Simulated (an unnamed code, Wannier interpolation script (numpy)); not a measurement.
# LiPd: cost and accuracy of the Hall conductivities, part 2 of 2

Aim: repeat the whole chain for LiPd with tighter settings, and see what each step buys.

unnamed code; LDA, plane waves, spinors with spin–orbit coupling; Wannier interpolation.

So far, spin Hall conductivity: step 4 (sums over the zone) 121; step 7 (Berry-phase sums) 129.

## Step 9: Overlaps and projections

Level of this step: LDA plane-wave DFT on spinors with spin-orbit coupling, PAW potentials; Wannier functions (unnamed code).

The Wannier step is made anew for this run.

Trial orbitals: Li 2s, Li 2p, Pd 5s, Pd 5p and Pd 4d (26 spinor functions). The windows are counted from the Fermi energy of the run before: outer to 44.6 eV above it, frozen to 4.0 eV.

File input.yaml:

```yaml
crystal:
  lattice:
    - [2.977, 0.0, 0.0]
    - [0.0, 2.977, 0.0]
    - [0.0, 0.0, 2.977]
  atoms:
    - { symbol: Li, position: [0.0, 0.0, 0.0] }
    - { symbol: Pd, position: [0.5, 0.5, 0.5] }
kpoints:
  mp_grid: { grid: [9, 9, 9] }
scf:
  occupations: { method: fermi_dirac, width: 0.05 }
  n_extra_bands: 17
  max_iter: 120
hamiltonian:
  xc: lda
magnetization:
  noncollinear: true
  spin_orbit: true
checkpoint:
  read: ck
output:
  wannier:
    kmesh: [6, 6, 6]
    projections:
      - { species: Li, l: s, shell: 2 }
      - { species: Li, l: p, shell: 2 }
      - { species: Pd, l: s, shell: 5 }
      - { species: Pd, l: p, shell: 5 }
      - { species: Pd, l: d, shell: 4 }
    seedname: w
    disentanglement:
      window: [6.13, 56.17]
      frozen_window: [6.13, 15.61]
      conv_tol: 1.0e-07
      mix: 0.5
    minimise: true
    conv_tol: 1.0e-05
    max_iter: 1500
    write_tb: true
```

On the command line:

```
> dft run input.yaml --threads 4 --pin off --max-ram 9216MiB --backend cpu --events-out ev --progress --plain --runs-dir out
```

Numbers of over 12 decimals in the logs are rounded to 6 here.

The log of the run:

```text
[...]
Crystal: 2 atoms, lattice volume = 26.384 Å³
Basis set: ecut = 420 eV, 485 PW (Γ)
Bands: 38, of which v1, the nominal top of the filled ones, is band 21 counted from 1 (20 counted from 0)
Symmetry: 48 space group operations + 48 with time reversal
[...]
k-points: 35 of 729
Projection manifold: j_resolved (fully-relativistic pseudo-atomic orbitals)
[...]
k-point 2: bands = [... 17 lower, 10.2501, 10.3896, 10.3896, 10.8777, 10.8777, 17.4310, 17.4310, 21.6884, ... 13 higher]
  k-point 34: bands = [... 17 lower, 11.4105, 11.4304, 11.4304, 16.6174, 16.6174, 17.9352, 17.9352, 18.2194, ... 13 higher]
Wannier search: line search 1 of at most 1500: gauge-dependent spread (as the search counts it) 12.0941741 Å², largest recent change 7.7e0 Å² and fall left 8.5e-2 Å² against conv_tol 1.0e-5 Å², 0 stops escaped
[key lines of the parts left out:]
SCF converged after 2 iterations
Magnetization: |M| = 0.0000 μB,  M = (+0.0000, +0.0000, +0.0000) μB
Free energy (F): -7048.965302 eV
Fermi energy:    11.612073 eV
```

The job ended after 18 s (4 threads of Intel Xeon Platinum 8488C (Sapphire Rapids), shared host; peak memory 0.95 GiB; 50 s of CPU time).

This step gave:

```
gauge-invariant spread                         : 18.49 Å²
total spread                                   : 23.55 Å²
line searches of the spread                    : 45
subspace iterations                            : 153
mean miss of frozen states between mesh points : 0.006693 eV
```

The run warns that some states missed the solver's threshold; the test on the path below shows whether that reached the model.

## Step 10: Berry-phase sums

The script again builds its own model from the overlaps and sums it.

File berry.in:

```
seed = w
model = projections
fermi_energy = 11.61207
temperature = 300
threads = 4
electrons = 11
meshes = 30 30 30  72 72 72  108 108 108
reduce_mesh = true
outer_window = 6.13 54.15
frozen_window = 6.13 15.61
subspace_iterations = 15
spread_steps = 150
start = atomic
l_leaves_out = 2 4  # p shells of the metals
broadening = 0.1
bands_file = bands.tsv
path = 0 0 0  0 0.5 0  0.5 0.5 0  0 0 0  0.5 0.5 0.5  0 0.5 0
check_window = 1.5
```

On the command line:

```
> python berry.py berry.in
```

The log of the run:

```text
Wannier interpolation of Berry-phase quantities

 bands 72, functions 26, k-points 216 (6 6 6), neighbours 6
 states in the outer window: 52 to 60; frozen: 10 to 14
 subspace: Omega_I = 18.9553 A^2 after 15 iterations; least singular value of the projections 2.41e-02; spread descent 23 steps; share on the trial orbitals 0.9874
 total spread 30.9474 A^2
   n      centre (A)                     spread (A^2)
   1    0.0000    0.0000    0.0000     1.4510
   2    0.0000    0.0000    0.0000     1.4510
   3    0.0000    0.0000    0.0000     1.1605
   4    0.0000    0.0000    0.0000     1.1605
   5    0.0000    0.0000    0.0000     1.1605
   6    0.0000    0.0000    0.0000     1.1605
[...]
sums are averaged over 96 operations of the point group (48 with time reversal)
 Fermi level of the model for 11 electrons at 300 K: 11.5505 eV (-62 meV from the typed one)

 bands on the path within 1.5 eV of the Fermi level: miss against the run's own, r.m.s. 2.8 meV, largest 13 meV (796 levels)
 model ready after 13 s

 anomalous Hall conductivity at the Fermi level (S/cm)
   mesh            T = 0: yz          zx          xy    |  T: yz          zx          xy       seconds   points summed
   30   30   30          0.0         0.0         0.0  |         0.0         0.0         0.0       9.7     27000
   72   72   72          0.0         0.0         0.0  |         0.0         0.0         0.0       6.4     18144
  108  108  108          0.0         0.0         0.0  |         0.0         0.0         0.0      17.1     47520
 mesh 30 30 30: spin Hall z:xy x:yz y:zx     127.1     127.1     127.1; orbital    -306.9    -306.9    -306.9; Nernst   0.000   0.000   0.000
 mesh 72 72 72: spin Hall z:xy x:yz y:zx     126.3     126.3     126.3; orbital    -307.3    -307.3    -307.3; Nernst   0.000   0.000   0.000
 mesh 108 108 108: spin Hall z:xy x:yz y:zx     126.5     126.5     126.5; orbital    -307.3    -307.3    -307.3; Nernst   0.000   0.000   0.000
 largest part removed by the averaging on the shifted mesh 30 30 30 (noise of model and mesh): ahc 0, shc 0, ohc 1

 at the Fermi level, T = 300 K: states below 11.000, density of states 0.788 /eV a cell
[...]
plasma energies xx yy zz (eV):    6.930    6.930    6.930
[...]
spin Hall conductivity ((hbar/e) S/cm); rows current, columns field
   x         0.0        0.0        0.0
             0.0        0.0      126.5
             0.0     -126.5        0.0
   y         0.0        0.0     -126.5
             0.0        0.0        0.0
           126.5        0.0        0.0
   z         0.0      126.5        0.0
          -126.5        0.0        0.0
             0.0        0.0        0.0
 orbital (atom-centred) Hall conductivity ((hbar/e) S/cm); rows current, columns field
   x         0.0        0.0        0.0
             0.0        0.0     -307.3
             0.0      307.3        0.0
   y         0.0        0.0      307.3
             0.0        0.0        0.0
          -307.3        0.0        0.0
   z         0.0     -307.3        0.0
           307.3        0.0        0.0
             0.0        0.0        0.0
[...]
done after 46 s
```

The job ended after 47 s (4 threads; peak memory 0.56 GiB; 2.6 min of CPU time).

Counting electrons on the dense mesh moves the Fermi energy by -62 meV from the typed one; the mesh and smearing of the self-consistent run and the miss of the model all enter. All sums of the script use the moved value.

The model follows the run's bands within 1.5 eV of the Fermi energy to 2.8 meV r.m.s. and 13 meV at worst, inside the 50 and 400 meV that were set as limits.

On the meshes from coarse to fine the spin Hall component z:xy at 300 K reads 127, 126 and 126 (hbar/e) S/cm. The last step changes it by under 1 %, so at the Fermi energy the sum has settled for this model.

## Step 11: Trends

```tsv
run	spin Hall conductivity ((hbar/e) S/cm)	miss along the path near the Fermi energy, r.m.s. (eV)	core-minutes
420 eV, SCF 6×6×6, Wannier 4×4×4	121	0.0387	2.8
420 eV, SCF 7×7×7, Wannier 5×5×5	129	0.0303	3.5
420 eV, SCF 9×9×9, Wannier 6×6×6	126	0.00280	4.5
```

The runs together, line z:xy. The spin Hall conductivity, z:xy by shift of the Fermi energy, zero at the neutral filling; values in (hbar/e) S/cm:

```tsv
shift of the Fermi energy (eV)	420 eV, SCF 6×6×6, Wannier 4×4×4	420 eV, SCF 7×7×7, Wannier 5×5×5	420 eV, SCF 9×9×9, Wannier 6×6×6
-1.50	514	675	718
-1.40	892	1035	1063
-1.30	1010	1022	1007
-1.20	742	716	693
-1.10	393	416	416
-1.00	317	342	346
-0.90	323	336	338
-0.80	346	330	318
-0.65	260	219	203
-0.55	166	153	148
-0.45	133	131	129
-0.35	120	120	118
-0.25	113	114	113
-0.15	112	114	113
-0.05	116	123	121
0.00	121	129	126
0.05	126	131	130
0.15	126	126	126
0.25	121	120	120
0.35	116	114	114
0.45	111	110	110
0.55	107	105	105
0.65	103	102	100
0.80	97.3	96	93.5
0.90	93.2	92.3	88
1.00	88.2	87.8	80.6
1.10	81.1	81.1	68.4
1.20	68.5	67.5	41.2
1.30	39.4	35.3	-18.1
1.40	-13	8.8	-61.5
1.50	-41.7	54.5	-51
```

## Step 12: Results

| Quantity | Value |
| --- | --- |
| spin Hall conductivity z:xy, 420 eV, SCF 6×6×6, Wannier 4×4×4 | 121 (hbar/e) S/cm |
| spin Hall conductivity z:xy, 420 eV, SCF 7×7×7, Wannier 5×5×5 | 129 (hbar/e) S/cm |
| spin Hall conductivity z:xy, 420 eV, SCF 9×9×9, Wannier 6×6×6 | 126 (hbar/e) S/cm |

From the first to the last of the runs compared the spin Hall conductivity goes from 121 to 126 (hbar/e) S/cm, at 1.6 times the cost; the last two runs agree within 3 %. The key l_leaves_out is set in some of the runs alone, so the orbital Hall values in their logs rest on different operators. Some of the Wannier steps also ran the program's own minimisation, which adds to their cost and isn't used in the sums. Only the intrinsic part is computed; wherever there are carriers, scattering adds side-jump and skew parts of either sign.

[Logs and program files are shortened in this print: banners, set-up blocks, solver, clock and traceback lines can be left out without a mark of their own.]

[Logs are printed without paths, hosts, clocks, repeated set-up lines and the standing remarks that a program may print on its own settings, such as how far it seeks lower states.]

[Hosts, paths, dates, database ids (printed as entryN), source tags and the programs' standing remarks are cut or masked in the printed files.]

[Where a cell is said to come from a database of computed structures, the database is the Materials Project.]

[Lattice constants of own cells that a recipe calls measured were typed without a cited source.]
